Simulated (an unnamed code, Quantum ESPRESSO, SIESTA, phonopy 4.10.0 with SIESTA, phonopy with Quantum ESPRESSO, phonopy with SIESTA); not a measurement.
System: ZrC, space group Fm-3m.

```xyz
2
Lattice="-2.3342 0.0000 2.3342 0.0000 2.3342 2.3342 -2.3342 2.3342 0.0000" Properties=species:S:1:pos:R:3 pbc="T T T"
Zr   -2.3342    2.3342    2.3342
C     0.0000    0.0000    0.0000
```

Level of theory: DFT PBEsol, numerical atomic orbitals (TZP), PseudoDojo norm-conserving pseudopotentials converted to PSML, in phonopy 4.10.0 with SIESTA 5.4.2. Settings: grid guard on, TZP basis, cutoff 800 Ry, orbital energy shift 0.002 Ry, smearing width 0.1 eV, 16×16×16 k-mesh, 1×1×1 supercell, displacement 0.02 Å, n displaced cells 2.

No LO-TO term; unit eigenvectors of the mass-weighted matrix.

The database entry behind the starting cell differs from later determinations by our own check (an axis about 0.7 % long against later determinations), so it need not match the best structure at ambient conditions.

**Question.** Give the vibrational modes at Γ at this level of theory.

2 atoms give 6 modes, of which three are translations at zero and 3 are optical. In the optical mode the centre of mass rests, so C takes the share M(Zr)/(M(C) + M(Zr)) = 88 % of the kinetic energy. The highest mode in this list at Γ lies at 455.9 cm⁻¹.

Modes at Γ, with each element's share of the kinetic energy:

```
mode  frequency (cm⁻¹)  symmetry  Zr %  C %
   1               0.0       T1u    88   12
   2               0.0       T1u    88   12
   3               0.0       T1u    88   12
   4             455.9       T1u    12   88
   5             455.9       T1u    12   88
   6             455.9       T1u    12   88
```

Displacements in mode 5 (455.9 cm⁻¹), the largest set to 1:
```
Zr1  0.00  0.00 -0.13
C2   0.00  0.00  1.00
```

The run (SIESTA, forces on displaced supercells, PBEsol, ZrC, 2 atoms, k-mesh 16×16×16, basis TZP, supercell 1×1×1) took 3.9 min on 4 threads of Arm Neoverse V1, shared host.

[Host names and launcher messages were left out of these logs when they were recorded.]

[Logs are printed without paths, hosts, clocks, repeated set-up lines and the standing remarks that a program may print on its own settings, such as how far it seeks lower states.]

[Hosts, paths, dates, database ids (printed as entryN), source tags and the programs' standing remarks are cut or masked in the printed files.]

[This study's Quantum ESPRESSO runs used version 7.5.]
